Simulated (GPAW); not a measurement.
Consider Li2Se (Fm-3m).

```xyz
3
Lattice="0.0000 3.0025 3.0025 3.0025 0.0000 3.0025 3.0025 3.0025 0.0000" Properties=species:S:1:pos:R:3 pbc="T T T"
Se    0.0000    0.0000    0.0000
Li    4.5038    4.5038    4.5038
Li    1.5012    1.5012    1.5012
```

Absorber: atom 1, with 8 Li at 2.60 Å (cubic, site symmetry m-3m). Method: GPAW, PBE, full core hole (charged cell), 12-atom cell with 6.0 Å between holes, 3×3×3 k points, dipole transitions, Gaussian full width 2.33 eV up to 4 eV, rising linearly to 3.5 eV at 25 eV.

What does the Se K edge look like?

Main maxima up to 30 eV above the zero (height): 5.2 eV (1.92), 11.4 eV (1.23), 16.4 eV (0.82) and 21.4 eV (0.91). A K edge sees empty p states on the absorber. 

The Se K spectrum (energy from the lowest empty level; intensity scaled to a mean of 1 over the first 20 eV):

| E (eV) | intensity |
| --- | --- |
| -2.0 | 0.00 |
| -1.4 | 0.01 |
| -0.8 | 0.03 |
| -0.2 | 0.08 |
| 0.4 | 0.18 |
| 1.0 | 0.32 |
| 1.6 | 0.49 |
| 2.2 | 0.72 |
| 2.8 | 0.99 |
| 3.4 | 1.30 |
| 4.0 | 1.60 |
| 4.6 | 1.84 |
| 5.2 | 1.92 |
| 5.8 | 1.79 |
| 6.4 | 1.57 |
| 7.0 | 1.36 |
| 7.6 | 1.16 |
| 8.2 | 0.97 |
| 8.8 | 0.83 |
| 9.4 | 0.82 |
| 10.0 | 0.93 |
| 10.6 | 1.10 |
| 11.2 | 1.22 |
| 11.8 | 1.20 |
| 12.4 | 1.07 |
| 13.0 | 0.92 |
| 13.6 | 0.80 |
| 14.2 | 0.77 |
| 14.8 | 0.78 |
| 15.4 | 0.80 |
| 16.0 | 0.82 |
| 16.6 | 0.82 |
| 17.2 | 0.81 |
| 17.8 | 0.78 |
| 18.4 | 0.77 |
| 19.0 | 0.77 |
| 19.6 | 0.80 |
| 20.2 | 0.85 |
| 20.8 | 0.89 |
| 21.4 | 0.91 |
| 22.0 | 0.89 |
| 22.6 | 0.85 |
| 23.2 | 0.78 |
| 23.8 | 0.71 |
| 24.4 | 0.65 |
| 25.0 | 0.64 |
| 25.6 | 0.68 |
| 26.2 | 0.76 |
| 26.8 | 0.86 |
| 27.4 | 0.95 |
| 28.0 | 1.00 |
| 28.6 | 1.02 |
| 29.2 | 1.01 |
| 29.8 | 0.99 |
| 30.4 | 0.99 |
| 31.0 | 1.02 |

The script folds with a Gaussian, whereas the core hole's own line is a Lorentzian, so the onset is too steep and the first peak too high. The holes are only 6.0 Å apart, so the shape is probably not converged with cell size; no larger cell was run here. The mesh is coarse (0.35 Å⁻¹ between points), so small maxima may be mesh ripples. The structure is a published determination, not relaxed.

What the underlying runs cost (GPAW, PBE, Li2Se, cutoff 500 eV), all on 4 MPI ranks of Intel Xeon 6975P-C (Granite Rapids), shared host:

| run | atoms | k-mesh | spectrum's k-mesh | empty bands | core hole | wall time |
| --- | --- | --- | --- | --- | --- | --- |
| SCF | 3 | 7×7×7 | – | – | – | 4 s |
| core-level spectrum | 12 | 3×3×3 | 3×3×3 | 132 | FCH | 13 s |

[Banner, clock and machine lines of the logs are left out without a mark of their own.]

[Logs are printed without paths, hosts, clocks, repeated set-up lines and the standing remarks that a program may print on its own settings, such as how far it seeks lower states.]

[Hosts, paths, dates, database ids (printed as entryN), source tags and the programs' standing remarks are cut or masked in the printed files.]

[Lists of maxima count a maximum above −3 eV only where it reaches 4 % of the highest in the window and stands out from its surroundings by 2 % of it (1.5 % where it reaches 55 %); shoulders and weaker maxima are passed over, and of the rest the first, up to two pre-edge ones and the few strongest are named.]
